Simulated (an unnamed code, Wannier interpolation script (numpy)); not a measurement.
**In: Hall response under strain**

How sensitive is the Hall response of In to the lattice?

Main program and level: unnamed code; PBE, plane waves, spinors with spin–orbit coupling; Wannier interpolation.

Most raw output is cut from this account.

## Step 1: The structure

The structure is tetragonal, space group I4/mmm (No. 139). The conventional cell has a = 3.251 Å, b = 3.251 Å, c = 4.947 Å, α = 90.00°, β = 90.00°, γ = 90.00°. In has 12 In at 3.25 to 3.38 Å nearest.

The cell is taken from the Crystallography Open Database. 

## Step 2: Self-consistent run, the unnamed code

Without spin–orbit coupling the spin Hall conductivity of a non-magnetic crystal vanishes, so the run uses two-component states. It also sets the energy scale for the windows of the Wannier step. A path through the zone is solved too, as a test for the model.

input.yaml

```yaml
crystal:
  lattice:
    - [-1.62547, 1.62547, 2.4737]
    - [1.62547, -1.62547, 2.4737]
    - [1.62547, 1.62547, -2.4737]
  atoms:
    - { symbol: In, position: [0.0, 0.0, 0.0] }
kpoints:
  mp_grid: { grid: [9, 9, 9] }
  band_path:
    path:
      - [0.0, 0.0, 0.0]
      - [0.0, 0.0, 0.5]
      - [0.25, 0.25, 0.25]
      - [0.0, 0.5, 0.0]
      - [0.0, 0.0, 0.0]
      - [0.5, 0.5, -0.5]
    npoints: 15
scf:
  occupations: { method: fermi_dirac, width: 0.05 }
  n_extra_bands: 7
  max_iter: 120
hamiltonian:
  xc: pbe
magnetization:
  noncollinear: true
  spin_orbit: true
output:
  write_bands: true
  eigenvalues: true
checkpoint:
  write: ck
```

Command:

```console
$ dft run input.yaml --threads 2 --pin off --max-ram 5120MiB --backend cpu --events-out ev --progress --plain --runs-dir out
```

The job ended after 4.5 s (2 threads of Arm Neoverse V2, shared host; peak memory 0.38 GiB).

Read from the output:

- Fermi energy: 10.33 eV

The run, held to time reversal, converged; its Fermi energy lies at 10.33 eV on this program's zero.

## Step 3: Wannier functions

Hall sums need up to millions of k-points, far too many to solve directly. Wannier functions carry the Hamiltonian from a coarse mesh to any point. States in the frozen window are kept exactly on the mesh, and the wide outer window gives the s and p orbitals states to project on.

Trial orbitals: In 5s and In 5p (8 spinor functions). The windows are counted from the Fermi energy of the run before: outer to 16.0 eV above it, frozen to 1.3 eV.

input.yaml, the sections that differ from step 2:

```yaml
kpoints:
  mp_grid: { grid: [9, 9, 9] }
checkpoint:
  read: ck
output:
  wannier:
    kmesh: [6, 6, 6]
    projections: [{ species: In, l: s, shell: 5 }, { species: In, l: p, shell: 5 }]
    seedname: w
    disentanglement: { window: [0.57, 26.36], frozen_window: [0.57, 11.66] }
# crystal, scf, hamiltonian, magnetization: as in step 2
```

Run time: 9.5 s. Hardware: 2 threads; peak memory 0.46 GiB; 18 s of CPU time.

The run warns that some states missed the solver's threshold; the test on the path below shows whether that reached the model.

The run wrote the overlaps, projections and energies for the next step.

## Step 4: Interpolation on dense meshes

The spin Berry curvature peaks sharply where spin–orbit coupling splits states near the Fermi energy, so the sum is repeated on finer meshes, and a temperature smooths the occupation step.

A script picks the subspace from the projections, lowers the spread by a short descent, and takes spin and orbital operators from the orthonormalised projections. Pairs of states closer than 0.02 eV are damped in the spin and orbital sums (the key broadening serves the optics alone). Meshes are rounded to multiples of the Wannier mesh, and the results are averaged over the point group, which imposes its zeros and equalities. The tops of the windows are set anew from the energies on the Wannier mesh. 

berry.in

```
seed = w
model = projections
fermi_energy = 10.32556
temperature = 300
threads = 2
electrons = 3
meshes = 36 36 36  84 84 84  120 120 120
reduce_mesh = true
outer_window = 0.57 26.32
frozen_window = 0.57 11.72
subspace_iterations = 15
spread_steps = 150
start = atomic
broadening = 0.2
bands_file = bands.tsv
path = 0 0 0  -0 0 0.5  0.25 0.25 0.25  0 0.5 -0  0 0 0  0.5 0.5 -0.5
check_window = 1.39
```

Command:

```console
$ python berry.py berry.in
```

Run time: 13 s. Hardware: 2 threads; peak memory 0.2 GiB; 25 s of CPU time.

The model follows the run's bands within 1.39 eV of the Fermi energy to 24 meV r.m.s. and 71 meV at worst, inside the 50 and 400 meV that were set as limits.

On the meshes from coarse to fine the spin Hall component z:xy at 300 K reads -117, -124 and -124 (hbar/e) S/cm. The last step changes it by under 1 %, so at the Fermi energy the sum has settled for this model.

T = 300 K, mesh [120, 120, 120]; the frozen window ends at +1.4 eV, and values beyond are untested. The spin Hall conductivity by shift of the Fermi energy, zero at the neutral filling; values in (hbar/e) S/cm:

```
shift of the Fermi energy (eV)   z:xy   x:yz   y:zx
                         -1.50    114   -7.2   -7.6
                         -1.40   22.7  -18.6  -19.8
                         -1.30    5.2  -22.8    -24
                         -1.20    0.1  -30.4  -31.5
                         -1.10   -2.4  -44.4  -45.5
                         -1.00   -4.7  -70.6  -71.9
                         -0.90   -6.7   -119   -120
                         -0.80   -8.8   -187   -189
                         -0.65  -13.7   -262   -265
                         -0.55  -18.6   -266   -270
                         -0.45  -25.4   -266   -271
                         -0.35  -34.7   -276   -281
                         -0.25  -51.5   -292   -294
                         -0.15  -83.8   -282   -282
                         -0.05   -112   -259   -255
                          0.00   -124   -244   -239
                          0.05   -134   -225   -219
                          0.15   -129   -180   -171
                          0.25   -103   -144   -135
                          0.35  -85.7   -120   -113
                          0.45  -74.6   -104  -97.9
                          0.55  -66.9    -92  -87.9
                          0.65  -61.2  -83.5  -80.6
                          0.80  -54.7  -74.6  -73.3
                          0.90  -50.9  -70.2  -69.8
                          1.00  -47.3  -66.7  -67.3
                          1.10  -44.2  -63.9  -65.2
                          1.20  -40.9  -61.6  -63.6
                          1.30  -37.5  -59.8  -62.4
                          1.40  -33.9  -58.1  -61.4
                          1.50    -30  -56.7  -60.5
```

## Step 5: The state with spin–orbit coupling, the unnamed code

The cell is changed (volume strain -0.060, counted from the unstrained cell), and the chain is run anew.

The cell differs from the one that the last finished run ended in (a 3.377 → 3.308 Å, b 3.377 → 3.308 Å, c 3.377 → 3.308 Å).

input.yaml, the sections that differ from step 3:

```yaml
crystal:
  lattice:
    - [-1.59228783, 1.59228783, 2.42320216]
    - [1.59228783, -1.59228783, 2.42320216]
    - [1.59228783, 1.59228783, -2.42320216]
  atoms:
    - { symbol: In, position: [0.0, 0.0, 0.0] }
kpoints:
  mp_grid: { grid: [9, 9, 9] }
  band_path:
    path:
      - [0.0, 0.0, 0.0]
      - [0.0, 0.0, 0.5]
      - [0.25, 0.25, 0.25]
      - [0.0, 0.5, 0.0]
      - [0.0, 0.0, 0.0]
      - [0.5, 0.5, -0.5]
    npoints: 15
output:
  write_bands: true
  eigenvalues: true
checkpoint:
  write: ck
# scf, hamiltonian, magnetization: as in step 3
```

Command:

```console
$ dft run input.yaml --threads 2 --pin off --max-ram 5120MiB --backend cpu --events-out ev --progress --plain --runs-dir out
```

It took 4.5 s on 2 threads; peak memory 0.38 GiB; 8.7 s of CPU time.

This step gave:

- Fermi energy: 11.27 eV

The run, held to time reversal, converged; its Fermi energy lies at 11.27 eV on this program's zero.

## Step 6: Wannier functions

The Wannier step is made anew for this run.

Trial orbitals: In 5s and In 5p (8 spinor functions). The windows are counted from the Fermi energy of the run before: outer to 16.6 eV above it, frozen to 1.3 eV.

input.yaml, the sections that differ from step 5:

```yaml
kpoints:
  mp_grid: { grid: [9, 9, 9] }
checkpoint:
  read: ck
output:
  wannier:
    kmesh: [6, 6, 6]
    projections: [{ species: In, l: s, shell: 5 }, { species: In, l: p, shell: 5 }]
    seedname: w
    disentanglement: { window: [1.03, 27.91], frozen_window: [1.03, 12.56] }
# crystal, scf, hamiltonian, magnetization: as in step 5
```

It took 9.4 s on 2 threads; peak memory 0.48 GiB.

The run warns that some states missed the solver's threshold; the test on the path below shows whether that reached the model.

The run wrote the overlaps, projections and energies for the next step.

## Step 7: Interpolation on dense meshes

The script again builds its own model from the overlaps and sums it.

berry.in

```
seed = w
model = projections
fermi_energy = 11.26687
temperature = 300
threads = 2
electrons = 3
meshes = 42 42 42  84 84 84  126 126 126
reduce_mesh = true
outer_window = 1.03 27.86
frozen_window = 1.03 12.61
subspace_iterations = 15
spread_steps = 150
start = atomic
broadening = 0.1
bands_file = bands.tsv
path = 0 0 0  -0 0 0.5  0.25 0.25 0.25  0 0.5 0  0 0 0  0.5 0.5 -0.5
check_window = 1.35
```

Command:

```console
$ python berry.py berry.in
```

Run time: 15 s. Hardware: 2 threads; peak memory 0.2 GiB; 29 s of CPU time.

The model follows the run's bands within 1.35 eV of the Fermi energy to 23 meV r.m.s. and 69 meV at worst, inside the 50 and 400 meV that were set as limits.

On the meshes from coarse to fine the spin Hall component z:xy at 300 K reads -18, -24 and -23 (hbar/e) S/cm. The value is small, and the last step changes it by about 1.

## Step 8: SCF on spinors, the unnamed code

The cell is changed (axial strain +0.080, counted from the unstrained cell), and the chain is run anew.

The cell differs from the one that the last finished run ended in (a 3.308 → 3.468 Å, b 3.308 → 3.468 Å, c 3.308 → 3.468 Å, α 122.5 → 126.4°, β 122.5 → 126.4°, γ 85.8 → 79.2°).

input.yaml, the sections that differ from step 6:

```yaml
crystal:
  lattice:
    - [-1.56410924, 1.56410924, 2.671596]
    - [1.56410924, -1.56410924, 2.671596]
    - [1.56410924, 1.56410924, -2.671596]
  atoms:
    - { symbol: In, position: [0.0, 0.0, 0.0] }
kpoints:
  mp_grid: { grid: [9, 9, 9] }
  band_path:
    path:
      - [0.0, 0.0, 0.0]
      - [0.0, 0.0, 0.5]
      - [0.25, 0.25, 0.25]
      - [0.0, 0.5, 0.0]
      - [0.0, 0.0, 0.0]
      - [0.5, 0.5, -0.5]
    npoints: 15
output:
  write_bands: true
  eigenvalues: true
checkpoint:
  write: ck
# scf, hamiltonian, magnetization: as in step 6
```

Command:

```console
$ dft run input.yaml --threads 2 --pin off --max-ram 5120MiB --backend cpu --events-out ev --progress --plain --runs-dir out
```

Run time: 4.7 s. Hardware: 2 threads; peak memory 0.38 GiB.

Numbers from this step:

| Quantity | Value |
| --- | --- |
| Fermi energy | 10.31 eV |

The run, held to time reversal, converged; its Fermi energy lies at 10.31 eV on this program's zero.

## Step 9: Wannier functions

Trial orbitals: In 5s and In 5p (8 spinor functions). The windows are counted from the Fermi energy of the run before: outer to 16.5 eV above it, frozen to 1.6 eV.

input.yaml, the sections that differ from step 8:

```yaml
kpoints:
  mp_grid: { grid: [9, 9, 9] }
checkpoint:
  read: ck
output:
  wannier:
    kmesh: [6, 6, 6]
    projections: [{ species: In, l: s, shell: 5 }, { species: In, l: p, shell: 5 }]
    seedname: w
    disentanglement: { window: [0.56, 26.85], frozen_window: [0.56, 11.93] }
# crystal, scf, hamiltonian, magnetization: as in step 8
```

It took 9.6 s on 2 threads; peak memory 0.46 GiB.

The run warns that some states missed the solver's threshold; the test on the path below shows whether that reached the model.

The run wrote the overlaps, projections and energies for the next step.

## Step 10: Interpolation on dense meshes

berry.in

```
seed = w
model = projections
fermi_energy = 10.30633
temperature = 300
threads = 2
electrons = 3
meshes = 36 36 36  84 84 84  126 126 126
reduce_mesh = true
outer_window = 0.56 25.18
frozen_window = 0.56 11.56
subspace_iterations = 15
spread_steps = 150
start = atomic
broadening = 0.2
bands_file = bands.tsv
path = 0 0 0  0 -0 0.5  0.25 0.25 0.25  -0 0.5 0  0 0 0  0.5 0.5 -0.5
check_window = 1.25
```

Command:

```console
$ python berry.py berry.in
```

It took 14 s on 2 threads; peak memory 0.2 GiB.

Counting electrons on the dense mesh moves the Fermi energy by -69 meV from the typed one; the mesh and smearing of the self-consistent run and the miss of the model all enter. All sums of the script use the moved value.

The model follows the run's bands within 1.25 eV of the Fermi energy to 17 meV r.m.s. and 51 meV at worst, inside the 50 and 400 meV that were set as limits.

On the meshes from coarse to fine the spin Hall component z:xy at 300 K reads 85, 87 and 87 (hbar/e) S/cm. The last step changes it by under 1 %, so at the Fermi energy the sum has settled for this model.

## Step 11: Side by side

```
                 run  spin Hall conductivity ((hbar/e) S/cm)  miss along the path near the Fermi energy, r.m.s. (eV)  core-minutes
          unstrained                                    -124                                                  0.0238          0.91
volume strain -0.060                                     -23                                                  0.0228          0.98
 axial strain +0.080                                      87                                                  0.0166          0.95
```

The runs together, line y:zx. The spin Hall conductivity, y:zx by shift of the Fermi energy, zero at the neutral filling; values in (hbar/e) S/cm:

```
shift of the Fermi energy (eV)  unstrained  volume strain -0.060  axial strain +0.080
                         -1.50        -7.6                   106                -14.8
                         -1.35       -21.8                  13.8                -51.1
                         -1.20       -31.5                 -53.7                 -176
                         -1.05       -56.7                 -83.3                 -233
                         -0.95       -92.7                  -129                 -232
                         -0.80        -189                  -212                 -210
                         -0.65        -265                  -240                 -198
                         -0.50        -270                  -241                 -184
                         -0.35        -281                  -256                 -171
                         -0.20        -291                  -236                 -155
                         -0.05        -255                  -186                 -128
                          0.00        -239                  -164                 -115
                          0.05        -219                  -141                -99.6
                          0.20        -151                 -97.9                -54.1
                          0.35        -113                 -77.9                  -23
                          0.50       -92.4                 -68.5                  -10
                          0.65       -80.6                 -64.4                 -3.4
                          0.80       -73.3                 -63.2                  1.3
                          0.95       -68.4                 -63.6                  3.2
                          1.05       -66.1                 -64.5                  3.2
                          1.20       -63.6                 -66.1                  1.5
                          1.35       -61.7                 -68.2                 -2.2
                          1.50       -60.5                 -70.4                 -8.4
```

The three components z:xy, x:yz and y:zx, in (ħ/e) S/cm:

```
                 run  z:xy  x:yz  y:zx
          unstrained  -124  -244  -239
volume strain -0.060   -23  -166  -164
 axial strain +0.080    87  -116  -115
```

## Step 12: Summary of results

```json
{
  "spin Hall conductivity z:xy, unstrained": "-124 (hbar/e) S/cm",
  "spin Hall conductivity z:xy, volume strain -0.060": "-23 (hbar/e) S/cm",
  "spin Hall conductivity z:xy, axial strain +0.080": "87 (hbar/e) S/cm"
}
```

In words: The component that moves most, z:xy, spans -124 to 87 (ħ/e) S/cm over the 3 runs whose values stand. Axial strain changes the main axis by the stated share at fixed volume. Only the intrinsic part is computed; wherever there are carriers, scattering adds side-jump and skew parts of either sign.

[Logs and program files are shortened in this print: banners, set-up blocks, solver, clock and traceback lines can be left out without a mark of their own.]

[Logs are printed without paths, hosts, clocks, repeated set-up lines and the standing remarks that a program may print on its own settings, such as how far it seeks lower states.]

[Hosts, paths, dates, database ids (printed as entryN), source tags and the programs' standing remarks are cut or masked in the printed files.]

[Where a cell is said to come from a database of computed structures, the database is the Materials Project.]

[Lattice constants of own cells that a recipe calls measured were typed without a cited source.]
